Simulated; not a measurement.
# Ge_O (−1) in a 72-atom cell of ZnO (P6_3mc)

How does the lattice of ZnO (P6_3mc) respond to Ge_O at charge −1, and which states lie at the filling edge? The model is a cell of 72 host atoms with 1 O taken out and 1 Ge put in.

Method: plane-wave PAW DFT, r2SCAN; relaxation and single points of a defect supercell at fixed charge in a uniform background.

### 1. The structure

The cell holds 72 atoms: 36 Zn, 35 O and 1 Ge. Cell: a = 9.705 Å, b = 9.705 Å, c = 10.424 Å, α = 90.0°, β = 90.0°, γ = 120.0°. It derives from ZnO (space group P6_3mc). Nearest the centre at fractional (0.556, 0.444, 0.440): Ge35 at 0.00 Å, Zn30 at 1.97 Å, Zn62 at 1.97 Å, Zn38 at 1.97 Å, Zn33 at 1.98 Å, O32 at 3.21 Å, O64 at 3.21 Å, O28 at 3.21 Å. The cell carries charge −1.

Known beforehand: the electronic dielectric constant, (5.30, 5.30, 5.34), and the static one, (10.07, 10.07, 10.93), from a response run on this crystal (DFPT, PBEsol) at that run's own cell.

The cell's shortest repeat is 9.7 Å.

The run is spin-polarised, with the moment locked to 1 μB.

### 2. Relaxation, r2SCAN

Random displacements of about 0.05 Å break the site symmetry at the start, so that the relaxation can reach a distorted minimum if there is one. Forces are taken at one point at (¼, ¼, ¼). The cell holds 1 electron more than the neutral one, with a uniform background that keeps it neutral on the whole. The electron count is odd, so at least one spin is unpaired; this run locks the moment at 1 μB.

File qm1_M1.relax/input.yaml:

```yaml
crystal:
  lattice:
    - [9.70468648, 0.0, 0.0]
    - [-4.85234324, 8.40450503, 0.0]
    - [0.0, 0.0, 10.424417]
  atoms:
    - { symbol: Zn, position: [0.22222222, 0.11111111, 0.25020876] }
    - { symbol: Zn, position: [0.11111111, 0.22222222, 0.00020876] }
    - { symbol: O, position: [0.22222222, 0.11111111, 0.43994624] }
    - { symbol: O, position: [0.11111111, 0.22222222, 0.18994624] }
    - { symbol: Zn, position: [0.22222222, 0.11111111, 0.75020876] }
    - { symbol: Zn, position: [0.11111111, 0.22222222, 0.50020876] }
    - { symbol: O, position: [0.22222222, 0.11111111, 0.93994624] }
    - { symbol: O, position: [0.11111111, 0.22222222, 0.68994624] }
    - { symbol: Zn, position: [0.22222222, 0.44444444, 0.25020876] }
    - { symbol: Zn, position: [0.11111111, 0.55555556, 0.00020876] }
    - { symbol: O, position: [0.22222222, 0.44444444, 0.43994624] }
    - { symbol: O, position: [0.11111111, 0.55555556, 0.18994624] }
    - { symbol: Zn, position: [0.22222222, 0.44444444, 0.75020876] }
    - { symbol: Zn, position: [0.11111111, 0.55555556, 0.50020876] }
    - { symbol: O, position: [0.22222222, 0.44444444, 0.93994624] }
    - { symbol: O, position: [0.11111111, 0.55555556, 0.68994624] }
    - { symbol: Zn, position: [0.22222222, 0.77777778, 0.25020876] }
    - { symbol: Zn, position: [0.11111111, 0.88888889, 0.00020876] }
    - { symbol: O, position: [0.22222222, 0.77777778, 0.43994624] }
    - { symbol: O, position: [0.11111111, 0.88888889, 0.18994624] }
    - { symbol: Zn, position: [0.22222222, 0.77777778, 0.75020876] }
    - { symbol: Zn, position: [0.11111111, 0.88888889, 0.50020876] }
    - { symbol: O, position: [0.22222222, 0.77777778, 0.93994624] }
    - { symbol: O, position: [0.11111111, 0.88888889, 0.68994624] }
    - { symbol: Zn, position: [0.55555556, 0.11111111, 0.25020876] }
    - { symbol: Zn, position: [0.44444444, 0.22222222, 0.00020876] }
    - { symbol: O, position: [0.55555556, 0.11111111, 0.43994624] }
    - { symbol: O, position: [0.44444444, 0.22222222, 0.18994624] }
    - { symbol: Zn, position: [0.55555556, 0.11111111, 0.75020876] }
    - { symbol: Zn, position: [0.44444444, 0.22222222, 0.50020876] }
    - { symbol: O, position: [0.55555556, 0.11111111, 0.93994624] }
    - { symbol: O, position: [0.44444444, 0.22222222, 0.68994624] }
    - { symbol: Zn, position: [0.55555556, 0.44444444, 0.25020876] }
    - { symbol: Zn, position: [0.44444444, 0.55555556, 0.00020876] }
    - { symbol: Ge, position: [0.55555556, 0.44444444, 0.43994624] }
    - { symbol: O, position: [0.44444444, 0.55555556, 0.18994624] }
    - { symbol: Zn, position: [0.55555556, 0.44444444, 0.75020876] }
    - { symbol: Zn, position: [0.44444444, 0.55555556, 0.50020876] }
    - { symbol: O, position: [0.55555556, 0.44444444, 0.93994624] }
    - { symbol: O, position: [0.44444444, 0.55555556, 0.68994624] }
    - { symbol: Zn, position: [0.55555556, 0.77777778, 0.25020876] }
    - { symbol: Zn, position: [0.44444444, 0.88888889, 0.00020876] }
    - { symbol: O, position: [0.55555556, 0.77777778, 0.43994624] }
    - { symbol: O, position: [0.44444444, 0.88888889, 0.18994624] }
    - { symbol: Zn, position: [0.55555556, 0.77777778, 0.75020876] }
    - { symbol: Zn, position: [0.44444444, 0.88888889, 0.50020876] }
    - { symbol: O, position: [0.55555556, 0.77777778, 0.93994624] }
    - { symbol: O, position: [0.44444444, 0.88888889, 0.68994624] }
    - { symbol: Zn, position: [0.88888889, 0.11111111, 0.25020876] }
    - { symbol: Zn, position: [0.77777778, 0.22222222, 0.00020876] }
    - { symbol: O, position: [0.88888889, 0.11111111, 0.43994624] }
    - { symbol: O, position: [0.77777778, 0.22222222, 0.18994624] }
    - { symbol: Zn, position: [0.88888889, 0.11111111, 0.75020876] }
    - { symbol: Zn, position: [0.77777778, 0.22222222, 0.50020876] }
    - { symbol: O, position: [0.88888889, 0.11111111, 0.93994624] }
    - { symbol: O, position: [0.77777778, 0.22222222, 0.68994624] }
    - { symbol: Zn, position: [0.88888889, 0.44444444, 0.25020876] }
    - { symbol: Zn, position: [0.77777778, 0.55555556, 0.00020876] }
    - { symbol: O, position: [0.88888889, 0.44444444, 0.43994624] }
    - { symbol: O, position: [0.77777778, 0.55555556, 0.18994624] }
    - { symbol: Zn, position: [0.88888889, 0.44444444, 0.75020876] }
    - { symbol: Zn, position: [0.77777778, 0.55555556, 0.50020876] }
    - { symbol: O, position: [0.88888889, 0.44444444, 0.93994624] }
    - { symbol: O, position: [0.77777778, 0.55555556, 0.68994624] }
    - { symbol: Zn, position: [0.88888889, 0.77777778, 0.25020876] }
    - { symbol: Zn, position: [0.77777778, 0.88888889, 0.00020876] }
    - { symbol: O, position: [0.88888889, 0.77777778, 0.43994624] }
    - { symbol: O, position: [0.77777778, 0.88888889, 0.18994624] }
    - { symbol: Zn, position: [0.88888889, 0.77777778, 0.75020876] }
    - { symbol: Zn, position: [0.77777778, 0.88888889, 0.50020876] }
    - { symbol: O, position: [0.88888889, 0.77777778, 0.93994624] }
    - { symbol: O, position: [0.77777778, 0.88888889, 0.68994624] }
  host:
    repeats: [3, 3, 2]
    atoms:
      - { symbol: Zn, position: [0.66666667, 0.33333333, 0.50041752] }
      - { symbol: Zn, position: [0.33333333, 0.66666667, 0.00041752] }
      - { symbol: O, position: [0.66666667, 0.33333333, 0.87989248] }
      - { symbol: O, position: [0.33333333, 0.66666667, 0.37989248] }
total_charge: -1
basis:
  ecutwfc: 500
  xc_grid: 2
hamiltonian:
  xc: r2scan
  pseudopotentials: { kind: paw, paw: { folder: soft_1 } }
kpoints:
  mp_grid: { grid: [1, 1, 1], shift: [0.25, 0.25, 0.25] }
magnetization:
  spin_polarized: true
  initial_magnetization: 1
  spin_locking: { lock_magnetization: hard }
scf:
  occupations: { method: fixed }
  max_iter: 100
output:
  forces: true
  charged_corrections:
    epsilon: [5.3, 5.3, 5.34]
    static_epsilon: [10.07, 10.07, 10.93]
    defect_position: [0.555556, 0.444444, 0.439946]
relax:
  f_tol: 0.02
  max_steps: 80
  random_displacement: { amplitude: 0.05, seed: 5745 }
checkpoint:
  write: "../qm1_M1.relax.run"
  compress: false
  write_wavefunctions: true
  write_every: 100000
```

Run with:

```
$ dft run input.yaml --threads 4 --pin off --max-ram 15073MiB --backend cpu --events-out ev --progress --plain --runs-dir out
```

Numbers of over 12 decimals in the logs are rounded to 6 here.

What it wrote:

```text
[... repeated set-up lines and file paths are left out, and long positions are rounded to six places ...]
Warning: This run holds its total moment fixed (magnetization.spin_locking.lock_magnetization: hard) and mixes its density by anderson or broyden (scf.mixing.algorithm, typed or taken by auto). [...]
Engine: dft, aarch64-unknown-linux-gnu
Pseudopotentials: kind: paw
Pseudopotential: Zn, paw, valence charge 12, recommended cutoff 500 eV (meta_gga), soft_1/Zn.paw
Pseudopotential: O, paw, valence charge 6, recommended cutoff 500 eV (meta_gga), soft_1/O.paw
Pseudopotential: Ge, paw, valence charge 14, recommended cutoff 500 eV (meta_gga), soft_1/Ge.paw
Functional definition: r2SCAN
  parameter k0 = 0.174
  parameter k1 = 0.065
  parameter a1 = 4.9479
  exchange = r2scan_x(k0 = k0, k1 = k1, a1 = a1)
  correlation = r2scan_c
Crystal: 72 atoms, lattice volume = 850.248 Å³
Basis set: ecut = 500 eV, 21561 PW (Γ), exchange–correlation on 144×144×160 points (8 copies of the dense FFT grid, shifted against one another)
Bands: 401, of which v1, the nominal top of the filled ones, is band 329 counted from 1 (328 counted from 0)
Symmetry: 1 space group operations
k-points: 1
Non-local potential: Zn, projectors of the file, l = 0: 2, l = 1: 2, l = 2: 3, l = 3: 1
Non-local potential: O, projectors of the file, l = 0: 2, l = 1: 2, l = 2: 1
Non-local potential: Ge, projectors of the file, l = 0: 2, l = 1: 2, l = 2: 3, l = 3: 1
PAW form: soft (Blöchl's): semilocal exchange-correlation on the pseudo side does not see the compensation charge
PAW frozen core: Zn, regenerated for the run's functional (the file was generated under x = pbe(κ = 0.804, μ = 0.219515), c = pbe(β = 0.066725))
PAW frozen core: O, regenerated for the run's functional (the file was generated under x = pbe(κ = 0.804, μ = 0.219515), c = pbe(β = 0.066725))
PAW frozen core: Ge, regenerated for the run's functional (the file was generated under x = pbe(κ = 0.804, μ = 0.219515), c = pbe(β = 0.066725))
PAW one-centre angular grid: Zn, 590 points (default); XC on 160 Gauss nodes
PAW one-centre angular grid: O, 302 points (default); XC on 160 Gauss nodes
PAW one-centre angular grid: Ge, 590 points (default); XC on 160 Gauss nodes
Initial density: superposition of atomic densities (chi_scale 0.1, normalization cell, long waves kept (reshape's long-wave potential 0.68 eV rms))
Starting moments: Σ|m| = 1 μB on 72 of 72 sites
Initial wavefunctions: pseudopotential atomic-orbital guess
Functional: x = r2scan, c = r2scan; τ floored in thin density (d = 2e-4 eV/Å³)
SCF iter   1: F=—  HF=-143956.745645 eV  |F-HF|=—  |Δ(HF+E_count)|=         —  Δρ=5.92e-2 (↑5.75e-2 ↓5.92e-2)  dr2=9.85e1  dr2_τ=3.57e-1  dr2_m=6.19e-2  M=1.000 μB ∫|m|=1.069 μB  β_m=1.20  ethr=3.10e-3  ⟨swp⟩=6.0  Hψ=3352  notcnv=0  defer=140
preconditioner: auto → Resta (q_TF=auto, 2.614 Å⁻¹)  ε∞=5.7  [insulator: Δε(μ)=0.126 eV  Ē_g=14.994 eV  n_scr=242 (ndim 8)  ℏωp=32.6 eV  f_vac=0.000  ε∞_Penn≈5.7]
spin=Collinear: Resta preconditioning applied to the charge; magnetization (m = ρ↑ − ρ↓) channel mixes plain (no charge-response kernel on spin).
SCF iter   2: F=—  HF=-143939.347240 eV  |F-HF|=—  |Δ(HF+E_count)|=    1.74e1  Δρ=3.15e-2 (↑3.15e-2 ↓3.08e-2)  dr2=4.05e1  dr2_τ=9.04e-2  dr2_m=1.45e-2  M=1.000 μB ∫|m|=1.185 μB  β_m=1.20  ethr=3.10e-3  ⟨swp⟩=3.0  Hψ=1549  notcnv=0  defer=139  κ⁻¹=1.0e0(r=1)
SCF iter   3: F=—  HF=-143934.019574 eV  |F-HF|=—  |Δ(HF+E_count)|=    5.33e0  Δρ=1.03e-2 (↑9.19e-3 ↓1.03e-2)  dr2=4.36e0  dr2_τ=1.74e-2  dr2_m=7.32e-2  M=1.000 μB ∫|m|=1.310 μB  β_m=1.20  ethr=3.10e-3  ⟨swp⟩=3.0  Hψ=1467  notcnv=0  defer=141  κ⁻¹=5.0e-2(r=2)
SCF iter   4: F=—  HF=-143933.321821 eV  |F-HF|=—  |Δ(HF+E_count)|=   6.98e-1  Δρ=5.66e-3 (↑5.66e-3 ↓5.36e-3)  dr2=1.13e0  dr2_τ=9.15e-3  dr2_m=3.26e-2  M=1.000 μB ∫|m|=1.232 μB  β_m=1.20  ethr=6.64e-4  ⟨swp⟩=2.5  Hψ=1540  notcnv=0  defer=141  κ⁻¹=2.0e-2(r=3)
SCF iter   5: F=—  HF=-143933.467116 eV  |F-HF|=—  |Δ(HF+E_count)|=   1.45e-1  Δρ=3.65e-3 (↑3.65e-3 ↓3.61e-3)  dr2=2.77e-1  dr2_τ=2.52e-3  dr2_m=5.82e-3  M=1.000 μB ∫|m|=1.174 μB  β_m=1.20  ethr=1.72e-4  ⟨swp⟩=3.0  Hψ=1330  notcnv=0  defer=141  κ⁻¹=4.1e-3(r=4)
SCF iter   6: F=—  HF=-143933.603150 eV  |F-HF|=—  |Δ(HF+E_count)|=   1.36e-1  Δρ=2.48e-3 (↑2.42e-3 ↓2.48e-3)  dr2=1.25e-1  dr2_τ=1.03e-3  dr2_m=8.26e-4  M=1.000 μB ∫|m|=1.143 μB  β_m=1.20  ethr=4.22e-5  ⟨swp⟩=2.5  Hψ=1460  notcnv=0  defer=141  κ⁻¹=9.6e-4(r=5)
SCF iter   7: F=—  HF=-143933.657061 eV  |F-HF|=—  |Δ(HF+E_count)|=   5.39e-2  Δρ=1.32e-3 (↑1.01e-3 ↓1.32e-3)  dr2=4.34e-2  dr2_τ=2.06e-4  dr2_m=7.89e-4  M=1.000 μB ∫|m|=1.126 μB  β_m=1.20  ethr=1.90e-5  ⟨swp⟩=3.0  Hψ=1289  notcnv=0  defer=141  κ⁻¹=2.0e-4(r=6)
SCF iter   8: F=—  HF=-143933.656052 eV  |F-HF|=—  |Δ(HF+E_count)|=   1.01e-3  Δρ=1.15e-3 (↑7.36e-4 ↓1.15e-3)  dr2=3.93e-2  dr2_τ=1.04e-4  dr2_m=6.41e-4  M=1.000 μB ∫|m|=1.129 μB  β_m=1.20  ethr=6.60e-6  ⟨swp⟩=2.5  Hψ=1328  notcnv=0  defer=141  κ⁻¹=2.5e-5(r=7)
SCF iter   9: F=—  HF=-143933.654459 eV  |F-HF|=—  |Δ(HF+E_count)|=   1.59e-3  Δρ=9.36e-4 (↑6.24e-4 ↓9.36e-4)  dr2=3.09e-2  dr2_τ=6.35e-5  dr2_m=3.40e-4  M=1.000 μB ∫|m|=1.127 μB  β_m=1.20  ethr=5.99e-6  ⟨swp⟩=3.0  Hψ=1331  notcnv=0  defer=141  κ⁻¹=9.4e-6(r=8)
[...]
relax step   8: F+E_penalty+E_count = -143938.78365608 eV  Δ(F+E_penalty+E_count) = -3.495e-3 eV  max|allowed force component| = 1.995e-2 eV/Å  Δτ_max = 0.0140 Å  (10 SCF iters, accepted)
NSCF: frozen V_eff on 1 k-points
the band table was solved once a step of the walk had ended and its energy, with any forces and stress, was formed, with the checks that follow a solve (3061 applications of the Hamiltonian). They found nothing against the state; [...]
iter 1 solved again at ethr=9.51e-12 eV; its pass at ethr=3.10e-3 eV (dr2=6.25e-8 eV) is discarded
SCF iter   1: F=—  HF=-143938.783656 eV  |F-HF|=—  |Δ(HF+E_count)|=         —  Δρ=1.75e-6 (↑1.75e-6 ↓1.69e-6)  dr2=6.24e-8  dr2_τ=2.93e-10  dr2_m=2.95e-10  M=1.000 μB ∫|m|=1.142 μB  β_m=1.20  ethr=9.51e-12  ⟨swp⟩=1.0  Hψ=2232  notcnv=0
SCF iter   2: F=-143938.783656 eV  HF=-143938.783656 eV  |F-HF|=1.21e-8  |Δ(HF+E_count)|=   1.95e-8  Δρ=1.36e-6 (↑1.34e-6 ↓1.36e-6)  dr2=4.11e-8  dr2_τ=1.56e-10  dr2_m=1.22e-11  M=1.000 μB ∫|m|=1.142 μB  ethr=9.51e-12  ⟨swp⟩=3.0  Hψ=2044  notcnv=0
SCF 9 converged in 2 iterations: F = -143938.783656 eV  dr2 = 4.11e-8
NSCF: frozen V_eff on 1 k-points
the band table was solved once a step of the walk had ended and its energy, with any forces and stress, was formed, with the checks that follow a solve (2260 applications of the Hamiltonian). They found nothing against the state; [...]
SCF converged after 2 iterations
Stability not checked: this state was not tested for a lower state beside it, because the mixer in use, unlike msr1, does not test its closes by its own steps (another_mixer; see scf.mixing.algorithm and scf.lower_state_search)
Magnetization: 1.0000 μB (329.0000 up, 328.0000 down)
Absolute magnetization: 1.1548 μB (∫|ρ↑−ρ↓|, with the PAW one-centre terms)
Spin contamination: 0.0065 ħ² per cell (⟨S²⟩ above its minimum at these occupations)
Per-site moments (μB) at R_I (Å): [(9.44432668792688e-5, 0.808757), (3.314044647251321e-5, 0.809204), (-0.000115112, 0.791425), [... 69 left out ...]
Free energy (F): -143938.783656 eV
Harris-Foulkes:  -143938.783656 eV  (|F-HF|=1.21e-8)
Internal energy: -143938.783656 eV  (E = F + TS)
E sigma→0 (E₀):  -143938.783656 eV
Fermi energy:    8.578167 (↑ 8.466016, ↓ 8.578167) eV
--- Per-component energies (eV) ---
  E_band       = 841.735630
  E_kinetic    = 11297.634148
  E_local      = -81365.945455  (includes V_loc(G=0)·N_el)
  E_nonlocal   = 31975.681818
  E_hartree    = 30903.375217
  E_xc         = -5057.660263
  E_vxc        = -5477.324950  (∫ρ·V_xc dr)
  E_paw        = -76863.449659  (= ΣΔE_a)
  E_vpaw       = -17716.549137  (= ΣTr[D̂ρ^β])
  E_aug_tail   = 0.011232  (compensation charges beyond the density's cutoff)
  E_vtau       = 321.481043  (kinetic-family band-sum trace: ∫τ·v_τ [+ j·A + Jᵃ·Aᵃ] dr)
  E_ewald      = -54819.652787
  E_core_change = -8.777907  (= ΣΔE_core)
  E_smearing   = -0.000000  (= −TS)
  E_closure    = -0.000000  (closes the sum)
  E_deformation_potential = -14.388921  (in the stress; not in F)
  Σ components = -143938.783656   (vs F -143938.783656, Δ=0.00e0)
--- Forces (eV/Å), atoms counted from 1 ---
  atom   1  Zn    -0.00630317    -0.00400838     0.01082489
  atom   2  Zn     0.00247601     0.00149973    -0.00932888
  [... 25 atoms left out ...]
  atom  28  O      0.00548730     0.00265438    -0.00315995
  [... 1 atom left out ...]
  atom  30  Zn    -0.00065848     0.00675018     0.00685006
  [... 1 atom left out ...]
  atom  32  O     -0.00801474     0.00169130     0.00432230
  atom  33  Zn    -0.01448000     0.00601558     0.01984784
  [... 1 atom left out ...]
  atom  35  Ge    -0.00905439     0.01139076    -0.00708773
  [... 2 atoms left out ...]
  atom  38  Zn    -0.00254783     0.00379018    -0.01179521
  [... 1 atom left out ...]
  atom  40  O      0.01099264    -0.00825037    -0.00782252
  [... 19 atoms left out ...]
  atom  60  O      0.00205067    -0.00490734    -0.00403673
  [... 1 atom left out ...]
  atom  62  Zn    -0.00764900    -0.00064803     0.00347337
  [... 1 atom left out ...]
  atom  64  O     -0.00537451     0.00213204     0.00120738
  [... 8 atoms left out ...]
  max |Σ_I F_I| component: 6.72e-3 eV/Å
--- Charged-cell corrections in eV (Makov–Payne, q = -1.000 e, ε = [10.070, 10.070, 10.930]) ---
  F (periodic)     = -143938.783656  (uncorrected; the corrections below are reported, never added to it)
  E_corr1          = +0.209311  (monopole, q²α_M/2ε̄L, of the cell on which ε is isotropic)
  F Makov-Payne    = -143938.574345  (F + E_corr1; no measured alignment; for a localised charge, not one spread in a band: unchecked)
  no potential alignment in this run, which stands beside a crystal: run the host's input off dft write-host-input, and read the two finished runs by dft place-levels (neither reads a slab, a wire or a sheet, whose cell leaves a vacuum)
--- Band table (eV) ---
  k-point 0 ↑: bands = ["-14.9945", "-14.9555", "-14.9365", "-14.8135", [... 393 left out ...] "17.7991", "17.8676", "17.9672", "17.9856"]
  k-point 0 ↓: bands = ["-14.8950", "-14.8766", "-14.8550", "-14.8044", [... 393 left out ...] "17.8189", "17.9203", "17.9795", "18.0259"]
--- Relaxed structure (8 steps of the walk, 6 accepted, 0 SCFs on fresh bases) ---
  F+E_penalty+E_count = -143938.78365608 eV   max|allowed force component| = 1.995e-2 eV/Å
  atoms:
    - { symbol: Zn, position: [0.229065, 0.113976, 0.250539] }
    - { symbol: Zn, position: [0.108912, 0.220885, 0.005702] }
    [... 25 atoms left out ...]
    - { symbol: O, position: [0.438828, 0.209935, 0.168661] }
    [... 1 atom left out ...]
    - { symbol: Zn, position: [0.421168, 0.194545, 0.514824] }
    [... 1 atom left out ...]
    - { symbol: O, position: [0.438029, 0.208945, 0.704730] }
    - { symbol: Zn, position: [0.559279, 0.442568, 0.210039] }
    [... 1 atom left out ...]
    - { symbol: Ge, position: [0.554622, 0.443532, 0.428434] }
    [... 2 atoms left out ...]
    - { symbol: Zn, position: [0.428555, 0.569522, 0.520616] }
    [... 1 atom left out ...]
    - { symbol: O, position: [0.438891, 0.560414, 0.707398] }
    [... 19 atoms left out ...]
    - { symbol: O, position: [0.791219, 0.561987, 0.167915] }
    [... 1 atom left out ...]
    - { symbol: Zn, position: [0.804568, 0.577366, 0.513305] }
    [... 1 atom left out ...]
    - { symbol: O, position: [0.789909, 0.561129, 0.703616] }
    [... 8 atoms left out ...]
```

Elapsed: 11 min, on 4 threads of Arm Neoverse V2, shared host; peak memory 5.1 GiB.

Relaxation path:

```tsv
step	energy less that of the first step (eV)	largest force component (eV/Å)
1	0.0000	6.9132
2	-3.7843	1.6843
3	-4.7425	0.8869
4	-5.0993	0.2977
5	-5.0873	0.5512
6	-5.1283	0.0532
7	-5.1265	0.1140
8	-5.1318	0.0200
```

Relaxation steps 5, 7 were tried and not accepted.

The atoms that moved most (Å, from the sites as typed, ahead of the random displacement, the mean shift of all atoms taken out):

```tsv
atom	dx	dy	dz	length
Zn33	0.046	-0.014	-0.418	0.421
Zn38	-0.221	0.119	0.213	0.330
Zn30	-0.091	-0.231	0.153	0.291
Zn62	0.155	0.185	0.137	0.278
O60	0.100	0.056	-0.229	0.256
O28	0.006	-0.101	-0.221	0.244
Zn58	0.029	0.017	-0.200	0.203
O40	-0.077	0.043	0.182	0.203
```

The largest force component ends at 0.0200 eV/Å, within the tolerance of 0.02 eV/Å. The energy fell by 5.13 eV, counted from the randomly displaced start.

Neighbours of Ge35 at the end:

```tsv
atom	distance (Å)
Zn33	2.277
Zn30	2.280
Zn62	2.281
Zn38	2.326
Zn37	3.169
O27	3.265
O59	3.276
O43	3.285
O11	3.286
O36	3.295
O28	3.345
```

[end of part 1 of 2]

[Logs are printed without paths, hosts, clocks, repeated set-up lines and the standing remarks that a program may print on its own settings, such as how far it seeks lower states.]

[Hosts, paths, dates, database ids (printed as entryN), source tags and the programs' standing remarks are cut or masked in the printed files.]

[A defect's name tells the site on which it was built; relaxed atoms can leave that site.]

[For some hosts the program warned that the k-mesh of the response run may be too coarse for force constants and the static dielectric constant; such warnings are not shown here.]
